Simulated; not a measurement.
# CaO (Fm-3m): C_Ca, q = 0, part 2 of 2

Aim: the structure, spin and electronic states of C_Ca in CaO (Fm-3m) with charge 0. The model is a cell of 54 host atoms with 1 Ca taken out and 1 C put in.

Plane-wave PAW DFT, r2SCAN; relaxation and single points of a defect supercell.

So far. Step 2 (Geometry, r2SCAN): Among the atoms that came to bonding distance: O44–C51 1.20 Å (from 2.40).

## Step 3: Single point on the relaxed structure

Level of this step: plane-wave PAW DFT, r2SCAN; single point of a neutral defect supercell on the structure relaxed with r2SCAN; PAW set soft_1.

Defect states can disperse in a cell of this size, so the energy is taken again at a 2×2×2 shifted mesh, on the relaxed structure. This run also reports how far each state near the gap is spread.

The sampling is now a 2×2×2 shifted mesh.

File q0.point/input.yaml:

```yaml
crystal:
  checkpoint: "../q0.relax.run"
  host: checkpoint
basis:
  ecutwfc: 500
  xc_grid: 2
hamiltonian:
  xc: r2scan
  pseudopotentials: { kind: paw, paw: { folder: soft_1 } }
kpoints:
  mp_grid: { grid: [2, 2, 2], shift: [0.5, 0.5, 0.5] }
scf:
  occupations: { method: fermi_dirac, width: 0.01 }
  max_iter: 80
output:
  forces: true
  eigenvalues: true
  charged_corrections:
    epsilon: 3.85
    static_epsilon: 16.67
    defect_position: [0.666667, 0.666667, 0.333333]
  eigenstates: { localisation: true }
  populations: true
  band_densities: [{ bands: [v1, v1] }, { bands: [c1, c1] }]
  write_density: true
  write_potential: true
  volumetric_format: npy
checkpoint:
  read: "../q0.relax.run"
  write: "../q0.point.run"
  compress: false
  write_wavefunctions: false
  write_every: 100000
```

Started as:

```console
$ dft run input.yaml --threads 4 --pin off --max-ram 15073MiB --backend cpu --events-out ev --progress --plain --runs-dir out
```

Numbers of over 12 decimals in the logs are rounded to 6 here.

Output:

```text
[...]
crystal.checkpoint: the structure is that of <dir>, a `relax` run, at its step 13: its result, under r2scan at a charge of 0 e; 54 atoms read, 0 with a starting moment; crystal.structure_sha256 for this input is
[...]
Crystal: 54 atoms, lattice volume = 744.345 Å³
Basis set: ecut = 500 eV, 18883 PW (Γ), exchange–correlation on 150×150×150 points (8 copies of the dense FFT grid, shifted against one another)
Bands: 267, of which v1, the nominal top of the filled ones, is band 213 counted from 1 (212 counted from 0)
Symmetry: 1 space group operations
[...]
k-points: 4 of 8 (time reversal used)
[...]
Stability of the state it starts from, as read at its close in the unpolarized treatment: not read negative (Ritz values of 1 − χ₀K, real part plus size of imaginary part, from 1.1 to 1.9, by its mixing steps under no symmetry)
[...]
SCF iter   6: F=-63061.496094 eV  HF=-63061.496094 eV  |F-HF|=9.36e-9  |Δ(HF+E_count)|=   1.96e-7  Δρ=2.66e-6  dr2=3.95e-8  dr2_τ=5.34e-9  ethr=2.35e-11  ⟨swp⟩=22.0  Hψ=8273  notcnv=0
SCF 1 converged in 6 iterations: F = -63061.496094 eV  dr2 = 3.95e-8
[...]
SCF converged after 6 iterations
Free energy (F): -63061.496094 eV
[...]
Internal energy: -63061.496094 eV  (E = F + TS)
E sigma→0 (E₀):  -63061.496094 eV
Fermi energy:    9.162444 eV
[...]
--- Forces (eV/Å), atoms counted from 1 ---
  atom   1  Ca    -0.00260949    -0.00218912    -0.00069483
  atom   2  O     -0.01382834    -0.00370582    -0.00118743
  [... 18 atoms left out ...]
  atom  21  Ca     0.00410130     0.00498200     0.00315756
  [... 6 atoms left out ...]
  atom  28  O     -0.00733945    -0.00159318    -0.00591040
  [... 3 atoms left out ...]
  atom  32  O     -0.00386604    -0.00413899    -0.00162480
  [... 1 atom left out ...]
  atom  34  O     -0.00955541    -0.00255973    -0.00760928
  [... 4 atoms left out ...]
  atom  39  Ca     0.00948541     0.00012492     0.01174255
  [... 4 atoms left out ...]
  atom  44  O     -0.03795524    -0.01253093    -0.02555404
  [... 1 atom left out ...]
  atom  46  O      0.00009564     0.00140269     0.00010523
  [... 3 atoms left out ...]
  atom  50  O      0.00330911     0.00014178    -0.00128904
  atom  51  C      0.00174136     0.00000663    -0.00061271
  [... 1 atom left out ...]
  atom  53  Ca     0.00729077     0.00478414     0.00183819
  [... 1 atom left out ...]
  max |Σ_I F_I| component: 5.65e-2 eV/Å
--- Band table (eV) ---
[...]
[... further k-points left out ...]
--- Löwdin populations: 54 sites ---
  site symbol       q [e]
     0     Ca      8.3349
     1      O      7.3637
  [... 18 atoms left out ...]
    20     Ca      8.3313
  [... 6 atoms left out ...]
    27      O      7.3168
  [... 3 atoms left out ...]
    31      O      7.3161
  [... 1 atom left out ...]
    33      O      7.3688
  [... 4 atoms left out ...]
    38     Ca      8.3313
  [... 4 atoms left out ...]
    43      O      6.4212
  [... 1 atom left out ...]
    45      O      7.3149
  [... 3 atoms left out ...]
    49      O      7.3142
    50      C      3.7824
  [... 1 atom left out ...]
    52     Ca      8.3313
  [... 1 atom left out ...]
  spilling = 0.018299 (of n_electrons = 426.000000)
--- Band densities, each state counted as filled ---
  window                                       electrons  max residual (eV)  cut levels
  bands: [v1, v1]                               2.000000             3.5e-9           0
  bands: [c1, c1]                               2.000000             2.7e-4           0
```

Wall time 1.8 min (4 threads of Arm Neoverse V1, shared host); peak memory 4.6 GiB.

Reading the cycles: dr2 is the Hartree energy of the density residual (eV), the measure of convergence; HF is the Harris–Foulkes estimate of the energy, which meets the free energy F at convergence.

Under r2SCAN at a 2×2×2 shifted mesh the largest force component on this structure is 0.04 eV/Å.

From eigenstates.tsv, first k-point; energies on the run's zero. The participation number counts the atoms that a state is spread over, of 54; bands count from 0.

```tsv
spin	band	energy (eV)	occupation	participation	largest share on	share
both	207	6.958	2.00	21.2	O34	0.08
both	208	6.992	2.00	12.0	O28	0.14
both	209	7.042	2.00	8.1	O34	0.32
both	210	7.158	2.00	10.2	O34	0.28
both	211	7.202	2.00	16.6	O28	0.09
both	212	7.326	2.00	9.3	O46	0.15
both	213	10.998	0.00	2.7	C51	0.58
both	214	11.008	0.00	2.7	C51	0.58
both	215	11.966	0.00	39.2	Ca27	0.04
both	216	12.011	0.00	43.2	Ca5	0.03
both	217	12.040	0.00	44.7	Ca41	0.04
```

Under r2SCAN at the first k-point of a 2×2×2 shifted mesh, the highest filled state is spread over 9 of 54 atoms, and the lowest empty one, 3.67 eV above it, is spread over 3 of 54 atoms.

Valence electrons by atom (Löwdin), nearest atoms first, with the excess over far atoms of the same element, which can also hold differences between inequivalent host sites (the log counts sites from 0):

```tsv
atom	distance from the centre (Å)	electrons	excess
C51	0.57	3.782	-
O44	1.76	6.421	-0.944
O50	2.55	7.314	-0.051
O46	2.56	7.315	-0.051
O32	2.56	7.316	-0.049
O28	2.56	7.317	-0.049
O34	2.59	7.369	0.003
Ca39	3.27	8.331	-0.004
```

Smooth density of the highest filled band in the ac plane at fractional y = 0.667, through the centre, with atoms of Ca and C within 0.45 Å of it.

Ten steps, logarithmic in the rise over the least value, from '_' (0.00 Å⁻³) to '@' (0.31 Å⁻³), each cell a mean:
```
__________________________________________________________
__________________________________________________________
__________________________________________________________
__________________________________________________________
__________________________________________________________
__________________________________________________________
__________________________________________________________
__________________________________________________________
__________________________________________________________
__________________________________________________________
__________________________________________________________
__________________________________________________________
________________________....________________..____________
________________________....____..::--::..__......________
________________________....____::++****==::__......______
__....________....______......__::**%%@@%%++::__......____
____..__________..________....____==%%@@@@%%++..__....____
____________________________....__..++##%%##++::__....____
______________________________....__..::------..__....____
________________________________....________________..____
__________________________________________________________
__________________________________________________________
__________________________________________________________
__________________________________________________________
```
Columns run along a (10.2 Å), rows up along c (10.2 Å). Atoms in or near the plane, at fractional coordinates: Ca at (0.01, 0.99), Ca at (0.00, 0.33), Ca at (0.00, 0.67), Ca at (0.33, 0.00), Ca at (0.34, 0.33), Ca at (0.34, 0.66), Ca at (0.65, 0.99), C at (0.71, 0.29), Ca at (0.67, 0.66).

Smooth density of the lowest empty band in the ac plane at fractional y = 0.667, through the centre, with atoms of Ca and C within 0.45 Å of it.

Ten steps, logarithmic in the rise over the least value, from '0' (0.00 Å⁻³) to '9' (0.60 Å⁻³), each cell a mean:
```
10000000000000000000000000000
00000000000000000000000000000
00000000000000000000000000000
00000000000000000000000000000
00000000000000000000000000000
00000000000000000000000000000
00000000000000000000000000000
00000000000000000000000000000
00000000000000000000000000000
00000000000000000000000000000
00000000000000000000000000000
00000000000000000000000000000
00000000000000000000000000000
00000000000000011111110000000
00000000000000123322432100000
00000000000000135663665310000
00000000000000125788897531000
00000000000000013589998642000
00000000000000001357887642000
00000000000000000013444321000
00000000000000000000000000000
00000000000000000000000000000
00000000000000000000000110000
00000000000000000000000000000
```
Columns run along a (10.2 Å), rows up along c (10.2 Å). Atoms in or near the plane, at fractional coordinates: Ca at (0.01, 0.99), Ca at (0.00, 0.33), Ca at (0.00, 0.67), Ca at (0.33, 0.00), Ca at (0.34, 0.33), Ca at (0.34, 0.66), Ca at (0.65, 0.99), C at (0.71, 0.29), Ca at (0.67, 0.66).

Electrostatic potential energy in the ac plane at fractional y = 0.667, through the centre, with atoms of Ca and C within 0.45 Å of it. With pseudopotentials it is smooth inside the atoms' cores, unlike the true potential.

Ten even steps from '0' (-58 eV) to '9' (13 eV), each cell a mean:
```
00379998510168998620048999973
53478999864468999874358999997
88789999998889999998788999999
99999999999999999999999999999
99999999999999999999999999999
89999998778999998778999999877
36899987435799997534689998732
02689997200379998400268999730
01489998510058998620037999862
44689999863358999874247999987
88889999988778999998778999999
99999999999999999999999999999
99999999999999999999999999999
89999987678999999999999998777
47899986324799999999999998632
03799997200379999987899999720
01589998510158999973369999862
44689999864468999985237999987
88889999998889999998667999999
99999999999999999999988999999
99999999999999999999999999999
88999987678999998778899999877
36899986224799987424689999752
01589986100379997300268999850
```
Columns run along a (10.2 Å; values clipped at the 3rd and 97th percentile), rows up along c (10.2 Å). Atoms in or near the plane, at fractional coordinates: Ca at (0.01, 0.99), Ca at (0.00, 0.33), Ca at (0.00, 0.67), Ca at (0.33, 0.00), Ca at (0.34, 0.33), Ca at (0.34, 0.66), Ca at (0.65, 0.99), C at (0.71, 0.29), Ca at (0.67, 0.66).

From the caveats of place-levels on the r2SCAN run of this state at a 2×2×2 shifted mesh, each cut to its opening words:

- charge 0: its alignment with the host at atomic sites is doubtful: the cell is too small to show whether the defect's potential has decayed: take a larger one

## Step 4: Summary of results

```json
{
  "charge": "0",
  "total moment": "none, the run has no spin polarisation",
  "energy gained in the first finished relaxation of this state as set up": "4.35 eV, from the randomly displaced start",
  "largest displacement from the ideal sites": "0.64 Å",
  "neighbours of C51": "O 1.20, O 2.60, O 2.61, O 2.62, O 2.62, Ca 3.13, Ca 3.13, Ca 3.14, Ca 3.14, O 3.16 Å",
  "move of C51 off its site": "0.56 Å",
  "highest filled state at the first k-point": "spread over 9 of 54 atoms",
  "lowest empty state at the first k-point": "3.67 eV above it, spread over 3 of 54 atoms"
}
```

In words: At charge 0 the cell relaxes by 4.35 eV from its start (a figure that depends in part on that start) in its first finished relaxation; after the last one (r2SCAN) atoms stand up to 0.64 Å from the ideal sites; at the first k-point the highest filled state is spread over 9 of 54 atoms and the lowest empty one lies 3.67 eV above it. place-levels (r2SCAN) holds charge 0 at 0 μB, and puts (+1/0) at 1.95 eV (no change of the lowest state) and (0/−1) at 2.97 eV above the valence top, with a gap of 4.20 eV. The energy fell by 4.354 eV from the randomly displaced start; against the sites as typed, O44 ends farthest off, by 0.64 Å, once the mean shift is taken out. What this leaves open: r2SCAN makes the gap too small and tends to spread out bound carriers.

[Logs are printed without paths, hosts, clocks, repeated set-up lines and the standing remarks that a program may print on its own settings, such as how far it seeks lower states.]

[Hosts, paths, dates, database ids (printed as entryN), source tags and the programs' standing remarks are cut or masked in the printed files.]

[A defect's name tells the site on which it was built; relaxed atoms can leave that site.]

[For some hosts the program warned that the k-mesh of the response run may be too coarse for force constants and the static dielectric constant; such warnings are not shown here.]
